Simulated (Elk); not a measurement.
# LiF (Griceite): optical spectra by all-electron TDDFT kernels and BSE, part 2 of 2

Wanted: ε₂ and ε(0) of LiF (Griceite) at five levels, with cost.

Elk 11.2.3 (patched build); PBE with a scissors shift, linear response and BSE, all-electron APW+lo. Known limits of the many-body steps: not at the basis limit; coarse k mesh; bindings not settled in the k mesh.

So far. Step 8 (Adiabatic LDA kernel): ε(0) = 1.83, tallest peak 2.83 at 14.73 eV. Step 10 (BSE): ε(0) = 1.82, tallest peak 10.7 at 10.22 eV; lowest state 10.182 eV.

**11. BSE, triplet (no exchange term)**

Level of this step: Bethe-Salpeter equation on PBE with a scissors shift, all-electron APW+lo (Elk).

File elk.in:

```
tasks
  185
  186
  187

xctype
  20

rgkmax
  7.0

gmaxvr
  14.0

lmaxo
  7

lorbcnd
  .true.

tshift
  .false.

ngridk
  4 4 4

vkloff
  0.05 0.15 0.25

nempty
  10

swidth
  0.00551

scissor
  0.13294

gmaxrf
  2.5

wplot
  433 100 0
  0.0 0.7971

optcomp
  1 1
  2 2
  3 3

nvbse
  3

ncbse
  3

hxbse
  .false.

sppath
  './'

avec
  -0.0000000000 3.8059084150 3.8059084150
  3.8059084150 -0.0000000000 3.8059084150
  3.8059084150 3.8059084150 -0.0000000000

atoms
  2
  'Li.in'
  1
  0.0000000000 0.0000000000 0.0000000000
  'F.in'
  1
  0.5000000000 0.5000000000 0.5000000000
```

Launch:

```sh
$ OMP_NUM_THREADS=8 elk > log
```

Numbers of over 12 decimals in the logs are rounded to 6 here.

Log:

```text
┌─────────────────────────────────┐
│ Elk code version 11.2.3 started │
└─────────────────────────────────┘

Info(readinput): the functional depends on the density's gradient
 muffin-tin radial points multiplied by    2.00000
 (not where nrmtscf is given)

┌────────────────────┐
│ Current task : 185 │
└────────────────────┘
Info(checkmt): changed muffin-tin radius of species 1 (Li) from   1.8000 to   1.7791
Info(checkmt): changed muffin-tin radius of species 2 (F) from   2.0000 to   1.9768

Info(writehmlbse): setting up BSE Hamiltonian matrix
Info(hmldbse): 1 of 64 k-points
Info(hmldbse): 2 of 64 k-points
[... further progress lines ...]

Info(writehmlbse): BSE Hamiltonian matrix written to HMLBSE.OUT

┌────────────────────┐
│ Current task : 186 │
└────────────────────┘
Info(writeevbse): diagonalising the BSE Hamiltonian matrix

Info(writeevbse):
 BSE eigenvectors and eigenvalues written to EVBSE.OUT
 BSE eigenvalues written to EIGVAL_BSE.OUT

┌────────────────────┐
│ Current task : 187 │
└────────────────────┘

Info(dielectric_bse):
 dielectric tensor written to EPSILON_BSE_ij.OUT
 for components
  i = 1, j = 1
  i = 2, j = 2
  i = 3, j = 3

┌──────────────────┐
│ Elk code stopped │
└──────────────────┘
```

Elapsed: 5.6 s, on 8 threads of AMD EPYC 9R45, shared host; peak memory 0.08 GiB; 23 s of CPU time.

The lowest triplet lies at 9.831 eV; without spin-orbit coupling triplets are dark, so no spectrum is read.

**12. BSE, no direct term**

Changes to elk.in since step 11:

```diff
@@ -56,3 +56,3 @@
 
-hxbse
+hdbse
   .false.
```

Launch:

```sh
$ OMP_NUM_THREADS=8 elk > log
```

Log:

```text
┌─────────────────────────────────┐
│ Elk code version 11.2.3 started │
└─────────────────────────────────┘

Info(readinput): the functional depends on the density's gradient
 muffin-tin radial points multiplied by    2.00000
 (not where nrmtscf is given)

┌────────────────────┐
│ Current task : 185 │
└────────────────────┘
Info(checkmt): changed muffin-tin radius of species 1 (Li) from   1.8000 to   1.7791
Info(checkmt): changed muffin-tin radius of species 2 (F) from   2.0000 to   1.9768

Info(writehmlbse): setting up BSE Hamiltonian matrix
Info(hmlxbse): 1 of 64 k-points
Info(hmlxbse): 2 of 64 k-points
[... further progress lines ...]

Info(writehmlbse): BSE Hamiltonian matrix written to HMLBSE.OUT

┌────────────────────┐
│ Current task : 186 │
└────────────────────┘
Info(writeevbse): diagonalising the BSE Hamiltonian matrix

Info(writeevbse):
 BSE eigenvectors and eigenvalues written to EVBSE.OUT
 BSE eigenvalues written to EIGVAL_BSE.OUT

┌────────────────────┐
│ Current task : 187 │
└────────────────────┘

Info(dielectric_bse):
 dielectric tensor written to EPSILON_BSE_ij.OUT
 for components
  i = 1, j = 1
  i = 2, j = 2
  i = 3, j = 3

┌──────────────────┐
│ Elk code stopped │
└──────────────────┘
```

Wall time 4 s (8 threads); peak memory 0.08 GiB.

ε(0) = 1.59, tallest peak 2.68 at 14.78 eV; lowest state 12.810 eV.

**13. BSE, fewer transitions**

Changes to elk.in since step 12:

```diff
@@ -51,9 +51,6 @@
 nvbse
-  3
+  2
 
 ncbse
-  3
-
-hdbse
-  .false.
+  2
```

Launch:

```sh
$ OMP_NUM_THREADS=8 elk > log
```

Log:

```text
┌─────────────────────────────────┐
│ Elk code version 11.2.3 started │
└─────────────────────────────────┘

Info(readinput): the functional depends on the density's gradient
 muffin-tin radial points multiplied by    2.00000
 (not where nrmtscf is given)

┌────────────────────┐
│ Current task : 185 │
└────────────────────┘
Info(checkmt): changed muffin-tin radius of species 1 (Li) from   1.8000 to   1.7791
Info(checkmt): changed muffin-tin radius of species 2 (F) from   2.0000 to   1.9768

Info(writehmlbse): setting up BSE Hamiltonian matrix
Info(hmlxbse): 2 of 64 k-points
Info(hmlxbse): 1 of 64 k-points
[... further progress lines ...]

Info(writehmlbse): BSE Hamiltonian matrix written to HMLBSE.OUT

┌────────────────────┐
│ Current task : 186 │
└────────────────────┘
Info(writeevbse): diagonalising the BSE Hamiltonian matrix

Info(writeevbse):
 BSE eigenvectors and eigenvalues written to EVBSE.OUT
 BSE eigenvalues written to EIGVAL_BSE.OUT

┌────────────────────┐
│ Current task : 187 │
└────────────────────┘

Info(dielectric_bse):
 dielectric tensor written to EPSILON_BSE_ij.OUT
 for components
  i = 1, j = 1
  i = 2, j = 2
  i = 3, j = 3

┌──────────────────┐
│ Elk code stopped │
└──────────────────┘
```

It took 7.6 s on 8 threads; peak memory 0.08 GiB.

ε(0) = 1.58, tallest peak 5.95 at 10.42 eV; lowest state 10.428 eV.

**14. BSE, beyond Tamm-Dancoff**

Changes to elk.in since step 13:

```diff
@@ -51,6 +51,9 @@
 nvbse
-  2
+  3
 
 ncbse
-  2
+  3
+
+bsefull
+  .true.
```

Launch:

```sh
$ OMP_NUM_THREADS=8 elk > log
```

Log:

```text
┌─────────────────────────────────┐
│ Elk code version 11.2.3 started │
└─────────────────────────────────┘

Info(readinput): the functional depends on the density's gradient
 muffin-tin radial points multiplied by    2.00000
 (not where nrmtscf is given)

┌────────────────────┐
│ Current task : 185 │
└────────────────────┘
Info(checkmt): changed muffin-tin radius of species 1 (Li) from   1.8000 to   1.7791
Info(checkmt): changed muffin-tin radius of species 2 (F) from   2.0000 to   1.9768

Info(writehmlbse): setting up BSE Hamiltonian matrix
Info(hmlxbse): 1 of 64 k-points
Info(hmlxbse): 2 of 64 k-points
[... further progress lines ...]

Info(writehmlbse): BSE Hamiltonian matrix written to HMLBSE.OUT

┌────────────────────┐
│ Current task : 186 │
└────────────────────┘
Info(writeevbse): diagonalising the BSE Hamiltonian matrix

Info(writeevbse):
 BSE eigenvectors and eigenvalues written to EVBSE.OUT
 BSE eigenvalues written to EIGVAL_BSE.OUT

┌────────────────────┐
│ Current task : 187 │
└────────────────────┘

Info(dielectric_bse):
 dielectric tensor written to EPSILON_BSE_ij.OUT
 for components
  i = 1, j = 1
  i = 2, j = 2
  i = 3, j = 3

┌──────────────────┐
│ Elk code stopped │
└──────────────────┘
```

The job ended after 13 s (8 threads; peak memory 0.11 GiB; 51 s of CPU time).

ε(0) = 1.82, tallest peak 10.6 at 10.22 eV; lowest state 10.177 eV.

**15. BSE, another G cutoff than the screening file's**

Changes to elk.in since step 14:

```diff
@@ -39,3 +39,3 @@
 gmaxrf
-  2.5
+  3.5
 
@@ -55,5 +55,2 @@
   3
-
-bsefull
-  .true.
```

Launch:

```sh
$ OMP_NUM_THREADS=8 elk > log
```

Log:

```text
┌─────────────────────────────────┐
│ Elk code version 11.2.3 started │
└─────────────────────────────────┘

Info(readinput): the functional depends on the density's gradient
 muffin-tin radial points multiplied by    2.00000
 (not where nrmtscf is given)

┌────────────────────┐
│ Current task : 185 │
└────────────────────┘
Info(checkmt): changed muffin-tin radius of species 1 (Li) from   1.8000 to   1.7791
Info(checkmt): changed muffin-tin radius of species 2 (F) from   2.0000 to   1.9768

Info(writehmlbse): setting up BSE Hamiltonian matrix
Info(hmlxbse): 1 of 64 k-points
Info(hmlxbse): 2 of 64 k-points
[... further progress lines ...]

Error(getcfgq): the file is not of this copy's label : EPSINV.OUT
 make it anew with this program

BLAS : Bad memory unallocation! :  256  0xa80c8400000
```

Elapsed: 3.8 s, on 8 threads; peak memory 0.08 GiB.

The run stopped with an error after 3.8 s.

The program's words: Error(getcfgq): the file is not of this copy's label : EPSINV.OUT make it anew with this program BLAS : Bad memory unallocation! :  256  0xa80c8400000

The fault put into this input: another G cutoff than the screening file's.

**16. The spectra together**

All on the shifted 4×4×4 mesh, broadened by 0.15 eV. Times are wall times on 8 threads of AMD EPYC 9R45, shared host, good to a factor of about two. BSE times leave out the screening step.

| level | ε(0) | tallest peak (eV) | height | lowest state (eV) | binding (eV) | time |
| --- | --- | --- | --- | --- | --- | --- |
| independent particles | 1.85 | 14.73 | 2.85 | - | - | 0.52 s |
| RPA with local fields | 1.81 | 14.73 | 2.80 | - | - | 0.57 s |
| bootstrap kernel | 2.33 | 12.52 | 14.0 | - | - | 0.66 s |
| adiabatic LDA kernel | 1.83 | 14.73 | 2.83 | - | - | 0.67 s |
| BSE | 1.82 | 10.22 | 10.7 | 10.182 | 2.610 | 9 s |
| BSE, triplet (no exchange term) | - | - | - | 9.831 | 2.960 | 5.6 s |
| BSE, no direct term | 1.59 | 14.78 | 2.68 | 12.810 | -0.018 | 4 s |
| BSE, fewer transitions | 1.58 | 10.42 | 5.95 | 10.428 | 2.364 | 7.6 s |
| BSE, beyond Tamm-Dancoff | 1.82 | 10.22 | 10.6 | 10.177 | 2.615 | 13 s |

**17. What came out**

```yaml
pbe_gap: 9.07 eV
tb09_gap: 12.69 eV (loop not fully converged; the shift rests on it)
lowest_exciton_bse: 10.18 eV (not settled in the k mesh)
kernel_nearest_to_bse: bootstrap kernel
```

In words: Judged by the weight under ε₂ up to 1 eV above the direct gap, bootstrap kernel comes nearest to BSE (150 % of it); the others hold 10 % (independent particles), 10 % (adiabatic LDA kernel) and 10 % (RPA with local fields). BSE puts the lowest exciton at 10.18 eV, 2.61 eV under the least direct gap on this mesh; one mesh cell's Coulomb term is 2.23 eV, so the binding is not shown settled. Local fields lower ε(0) from 1.85 to 1.81. BSE gives 1.82 from its narrow window of bands, against 1.59 without the direct term. The variant «triplet (no exchange term)» moves the lowest state by −0.351 eV. The variant «no direct term» moves the lowest state by +2.628 eV. The variant «fewer transitions» moves the lowest state by +0.246 eV. The variant «beyond Tamm-Dancoff» moves the lowest state by −0.005 eV. The mesh is coarse and the basis for empty states light, so peak shapes are jagged and only trends between levels carry over. The shifted mesh breaks the symmetry, so axes that should agree can differ.

[Paths, hosts, dates, memory and timing lines, banners, echoed tables and standing remarks are left out of the program output.]

[Logs are printed without paths, hosts, clocks, repeated set-up lines and the standing remarks that a program may print on its own settings, such as how far it seeks lower states.]

[Runs of the session that timed out or met a known fault of the program may be left out.]

[Hosts, paths, dates, database ids (printed as entryN), source tags and the programs' standing remarks are cut or masked in the printed files.]
